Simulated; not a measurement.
# Charge state +1 of Cu_Sr in SrO (Fm-3m), part 2 of 2

Wanted: the geometry of Cu_Sr at charge +1 in SrO (Fm-3m), and the states that it brings. We take a cell of 54 host atoms with 1 Sr taken out and 1 Cu put in.

Plane-wave PAW DFT, r2SCAN; relaxation and single points of a defect supercell at fixed charge in a uniform background.

So far: Set-up; Geometry, r2SCAN.

**3. Levels and charges at this geometry**

Level of this step: plane-wave PAW DFT, r2SCAN; single point of a charged defect supercell on the structure relaxed with r2SCAN; PAW set soft_1.

Defect states can disperse in a cell of this size, so the energy is taken again at a 2×2×2 shifted mesh, on the relaxed structure. This run also reports how far each state near the gap is spread, and the spin density at the nuclei.

The sampling is now a 2×2×2 shifted mesh.

Contents of qp1_M2.point/input.yaml:

```yaml
crystal:
  checkpoint: "../qp1_M2.relax.run"
  host: checkpoint
total_charge: 1
basis:
  ecutwfc: 500
  xc_grid: 2
hamiltonian:
  xc: r2scan
  pseudopotentials: { kind: paw, paw: { folder: soft_1 } }
kpoints:
  mp_grid: { grid: [2, 2, 2], shift: [0.5, 0.5, 0.5] }
magnetization:
  spin_polarized: true
  initial_magnetization: 2
  spin_locking: { lock_magnetization: hard }
scf:
  occupations: { method: fermi_dirac, width: 0.01 }
  max_iter: 60
output:
  forces: true
  eigenvalues: true
  charged_corrections:
    epsilon: 3.86
    static_epsilon: 21.43
    defect_position: [0.5, 0.5, 0.5]
  eigenstates: { localisation: true }
  populations: true
  efg: {}
checkpoint:
  read: "../qp1_M2.relax.run"
  write: "../qp1_M2.point.run"
  compress: false
  write_wavefunctions: false
  write_every: 100000
```

Command:

```
> dft run input.yaml --threads 4 --pin off --max-ram 15073MiB --backend cpu --events-out ev --progress --plain --runs-dir out
```

Numbers of over 12 decimals in the logs are rounded to 6 here.

Log:

```text
[...]
crystal.checkpoint: the structure is that of <dir>, a `relax` run, at its step 13: its result, under r2scan at a charge of 1 e; 54 atoms read, 1 with a starting moment; crystal.structure_sha256 for this input is
Sr: output.efg is read without spin–orbit coupling, which moves field gradients at and beside such atoms by some per cent and up to a factor of two; PAW files take it under magnetization.noncollinear and magnetization.spin_orbit
[...]
Crystal: 54 atoms, lattice volume = 927.516 Å³
Basis set: ecut = 500 eV, 23505 PW (Γ), exchange–correlation on 160×160×160 points (8 copies of the dense FFT grid, shifted against one another)
Bands: 275, of which v1, the nominal top of the filled ones, is band 220 counted from 1 (219 counted from 0)
Symmetry: 1 space group operations
[...]
k-points: 4 of 8 (time reversal used)
[...]
Stability of the state it starts from, as read at its close in the collinear treatment: not read, because the mixer in use, unlike msr1, does not test its closes by its own steps (another_mixer); its run was given moments
Starting moments: Σ|m| = 2 μB on 1 of 54 sites; this step starts from the density that it was given
[...]
SCF iter   8: F=-114508.822087 eV  HF=-114508.822087 eV  |F-HF|=1.80e-8  |Δ(HF+E_count)|=   2.20e-7  Δρ=1.46e-6 (↑1.40e-6 ↓1.46e-6)  dr2=4.04e-8  dr2_τ=8.43e-10  dr2_m=7.11e-10  M=2.000 μB ∫|m|=2.248 μB  ethr=2.27e-11  ⟨swp⟩=11.6  Hψ=12397  notcnv=0
SCF 1 converged in 8 iterations: F = -114508.822087 eV  dr2 = 4.04e-8
[...]
this state was not tested for a lower state beside it, because the mixer in use, unlike msr1, does not test its closes by its own steps (another_mixer; see scf.mixing.algorithm and scf.lower_state_search)
SCF converged after 8 iterations
Magnetization: 2.0000 μB (221.0000 up, 219.0000 down)
Absolute magnetization: 2.2469 μB (∫|ρ↑−ρ↓|, with the PAW one-centre terms)
[...]
Per-site moments (μB) at R_I (Å): [(-3.4050541896070084e-5, 1.062306), (0.018023, 1.033734), (-3.38763166090594e-5, 1.062407), [... 51 left out ...]
Free energy (F): -114508.822087 eV
[...]
Internal energy: -114508.822087 eV  (E = F + TS)
E sigma→0 (E₀):  -114508.822087 eV
Fermi energy:    7.671823 (↑ 9.428470, ↓ 7.670972) eV
[...]
--- Forces (eV/Å), atoms counted from 1 ---
  atom   1  Sr    -0.00134325    -0.00001031     0.00074345
  atom   2  O      0.00277866    -0.00254075     0.00030871
  [... 18 atoms left out ...]
  atom  21  Sr    -0.00134348     0.00255692     0.00040594
  [... 5 atoms left out ...]
  atom  27  Cu    -0.00341599     0.00332704     0.00039421
  [... 2 atoms left out ...]
  atom  30  O      0.00917395     0.00100467    -0.01100418
  [... 3 atoms left out ...]
  atom  34  O     -0.00749657    -0.00699750    -0.00219260
  [... 1 atom left out ...]
  atom  36  O      0.00800700     0.00702343     0.00239212
  [... 6 atoms left out ...]
  atom  43  Sr    -0.00127197    -0.00143259     0.00165672
  [... 1 atom left out ...]
  atom  45  Sr    -0.00267010     0.00100269    -0.00023843
  atom  46  O      0.01201618     0.00675206     0.00157469
  [... 1 atom left out ...]
  atom  48  O     -0.00642967    -0.01275792    -0.00578326
  [... 3 atoms left out ...]
  atom  52  O     -0.00213072    -0.00679348     0.01059565
  [... 2 atoms left out ...]
  max |Σ_I F_I| component: 6.62e-3 eV/Å
--- PAW observables at the nuclei: V_zz in 10²¹ V/m², potentials from the cell's mean, atoms counted from 1 ---
  [... 40 lines on atoms farther from the defect left out ...]
  atom  21  Sr V_zz =    +5.289571   η = 0.0628   by run symmetry: allowed
            electrostatic potential = -5510.948948 V   contact ρ = 414135.605527 e/Å³   contact ρ_s (e/Å³): all electrons +0.009649, valence +0.007481
  [... 10 lines on atoms farther from the defect left out ...]
  atom  27  Cu V_zz =    -5.893845   η = 0.5162   by run symmetry: allowed
[...]
atom  30  O  V_zz =    +8.720924   η = 0.0642   by run symmetry: allowed
[...]
atom  34  O  V_zz =   +12.241396   η = 0.1459   by run symmetry: allowed
[...]
atom  36  O  V_zz =   +12.240779   η = 0.1461   by run symmetry: allowed
[...]
atom  43  Sr V_zz =    +5.341710   η = 0.0643   by run symmetry: allowed
[...]
atom  45  Sr V_zz =    +5.300418   η = 0.0585   by run symmetry: allowed
[...]
atom  46  O  V_zz =    +1.926832   η = 0.2247   by run symmetry: allowed
[...]
atom  48  O  V_zz =    +1.926212   η = 0.2255   by run symmetry: allowed
[...]
atom  52  O  V_zz =    +8.724296   η = 0.0646   by run symmetry: allowed
[...]
--- Charged-cell corrections in eV (Makov–Payne, q = +1.000 e, ε = 3.860 of the electrons, 21.430 with the ions) ---
[...]
E_corr1          = +0.552417  (monopole, q²α_M/2εL)
  F Makov-Payne    = n/a  (the rows are of the electrons' constant alone; dft place-levels tells what screens the charge)
[...]
--- Band table (eV; the first three rows and the last of 8) ---
[...]
[... further k-points left out ...]
--- Löwdin populations: 54 sites ---
  site symbol       q [e]    m [muB]
     0     Sr      8.3321    -0.0001
     1      O      7.3602     0.0191
  [... 18 atoms left out ...]
    20     Sr      8.3272    -0.0004
  [... 5 atoms left out ...]
    26     Cu     17.7003     0.7458
  [... 2 atoms left out ...]
    29      O      7.2123     0.2088
  [... 3 atoms left out ...]
    33      O      7.1653     0.3394
  [... 1 atom left out ...]
    35      O      7.1653     0.3394
  [... 6 atoms left out ...]
    42     Sr      8.3272    -0.0004
  [... 1 atom left out ...]
    44     Sr      8.3272    -0.0004
    45      O      7.3404     0.0712
  [... 1 atom left out ...]
    47      O      7.3404     0.0712
  [... 3 atoms left out ...]
    51      O      7.2122     0.2090
  [... 2 atoms left out ...]
  spilling = 0.017185 (of n_electrons = 440.000000)
```

Run time: 5.1 min. Hardware: 4 threads of Arm Neoverse V1, shared host; peak memory 6.6 GiB.

Under r2SCAN at a 2×2×2 shifted mesh the largest force component on this structure is 0.01 eV/Å.

States next to the filling edge at the first k-point, on the run's own zero (eigenstates.tsv). The participation number counts the atoms that a state is spread over, of 54; bands count from 0.

```csv
spin,band,energy (eV),occupation,participation,largest share on,share
down,213,7.269,1.00,22.3,O26,0.08
down,214,7.274,1.00,23.2,O48,0.08
down,215,7.292,1.00,26.1,O18,0.07
down,216,7.306,1.00,19.2,O46,0.12
down,217,7.357,1.00,25.2,O32,0.06
down,218,7.371,1.00,23.2,O32,0.08
down,219,7.985,0.00,4.1,Cu27,0.42
down,220,8.609,0.00,3.8,Cu27,0.46
down,221,11.742,0.00,44.8,Sr5,0.04
down,222,11.754,0.00,46.0,Sr5,0.04
down,223,11.814,0.00,47.9,Sr5,0.03
up,215,7.247,1.00,21.3,O50,0.08
up,216,7.253,1.00,23.5,O26,0.09
up,217,7.266,1.00,21.5,O32,0.08
up,218,7.274,1.00,17.7,O22,0.11
up,219,7.346,1.00,23.6,O42,0.06
up,220,7.352,1.00,19.8,O32,0.08
up,221,11.739,0.00,44.7,Sr5,0.04
up,222,11.748,0.00,46.7,Sr5,0.04
up,223,11.771,0.00,39.4,Cu27,0.07
up,224,11.811,0.00,47.2,Sr13,0.03
up,225,12.193,0.00,45.6,Sr13,0.03
```

Under r2SCAN at the first k-point of a 2×2×2 shifted mesh, the highest filled state is spin down, spread over 23 of 54 atoms, and the lowest empty one, 0.61 eV above it, is spin down, spread over 4 of 54 atoms.

Löwdin populations of the atoms near the centre, and their excess over far atoms of the same element, which can also hold differences between inequivalent host sites (the log counts sites from 0):

```csv
atom,distance from the centre (Å),electrons,excess
Cu27,0.47,17.700,-
O52,1.98,7.212,-0.156
O30,1.99,7.212,-0.156
O34,2.33,7.165,-0.203
O36,2.33,7.165,-0.203
O46,2.80,7.340,-0.028
O48,2.80,7.340,-0.028
Sr43,3.55,8.327,-0.001
```

The largest moments in the atoms' spheres: Cu27 0.86, O34 0.27, O36 0.27, O52 0.17, O30 0.17, O48 0.07 μB.

Isotropic hyperfine couplings from the contact spin densities (Fermi contact term with core polarisation, no dipolar part), the largest:

```csv
atom,isotope,distance from the centre (Å),contact spin density (e/Å³),A (MHz)
Cu27,63Cu,0.47,-2.04,-178.9
O36,17O,2.33,0.580,-26.1
O34,17O,2.33,0.580,-26.0
O52,17O,1.98,0.355,-16.0
O30,17O,1.99,0.355,-16.0
O46,17O,2.80,0.0913,-4.1
O48,17O,2.80,0.0912,-4.1
Sr15,87Sr,3.73,-0.105,1.5
O2,17O,7.66,0.0314,-1.4
Sr13,87Sr,5.15,0.0962,-1.4
```

From the caveats of place-levels on the r2SCAN run of this state at a 2×2×2 shifted mesh, each cut to its opening words:

- charge +1 (2 μB): its alignment with the host at atomic sites is doubtful: the cell is too small to show whether the defect's potential has decayed: take a larger one
- charge +1 (2 μB): the far atoms show a dipole or second moment of the defect's charge, for which the correction takes or leaves out 0.055 eV: further moments aren't read, and [...]
- charge +1 (2 μB): flagged: stability check not made

**4. What came out**

```json
{"charge": "+1", "total moment": "2.00 μB, locked in the input", "energy gained in the first finished relaxation of this state as set up": "1.46 eV, from the randomly displaced start", "largest displacement from the ideal sites": "0.60 Å", "neighbours of Cu27": "O 2.01, O 2.01, O 2.02, O 2.02, O 3.15, O 3.15 Å", "correction by place-levels, image charge and alignment (r2SCAN)": "-0.02 eV", "move of Cu27 off its site": "0.47 Å", "highest filled state at the first k-point": "spin down, spread over 23 of 54 atoms", "lowest empty state at the first k-point": "0.61 eV above it, spin down, spread over 4 of 54 atoms", "largest moment in an atom's sphere": "0.86 μB on Cu27", "largest contact hyperfine coupling": "-179 MHz (63Cu, Cu27)"}
```

What this shows: At charge +1 the cell relaxes by 1.46 eV from its start (a figure that depends in part on that start) in its first finished relaxation; after the last one (r2SCAN) atoms stand up to 0.60 Å from the ideal sites; at the first k-point the highest filled state is spread over 23 of 54 atoms and the lowest empty one lies 0.61 eV above it. place-levels (r2SCAN) holds charge +1 at 2 μB (lowest) and 0 μB (0.18 eV over the lowest), and puts (+1/0) at 0.38 eV above the valence top, with a gap of 3.80 eV. The energy fell by 1.457 eV from the randomly displaced start; against the sites as typed, O30 ends farthest off, by 0.60 Å, once the mean shift is taken out. Against a neutral run at the same places, place-levels reads the difference in charge as narrow (1.45 Å where it is widest against the cell, wide from 1.55 Å); the carrier so read can be that of either run. Limits: r2SCAN makes the gap too small and tends to spread out bound carriers.

[Logs are printed without paths, hosts, clocks, repeated set-up lines and the standing remarks that a program may print on its own settings, such as how far it seeks lower states.]

[Hosts, paths, dates, database ids (printed as entryN), source tags and the programs' standing remarks are cut or masked in the printed files.]

[A defect's name tells the site on which it was built; relaxed atoms can leave that site.]

[For some hosts the program warned that the k-mesh of the response run may be too coarse for force constants and the static dielectric constant; such warnings are not shown here.]
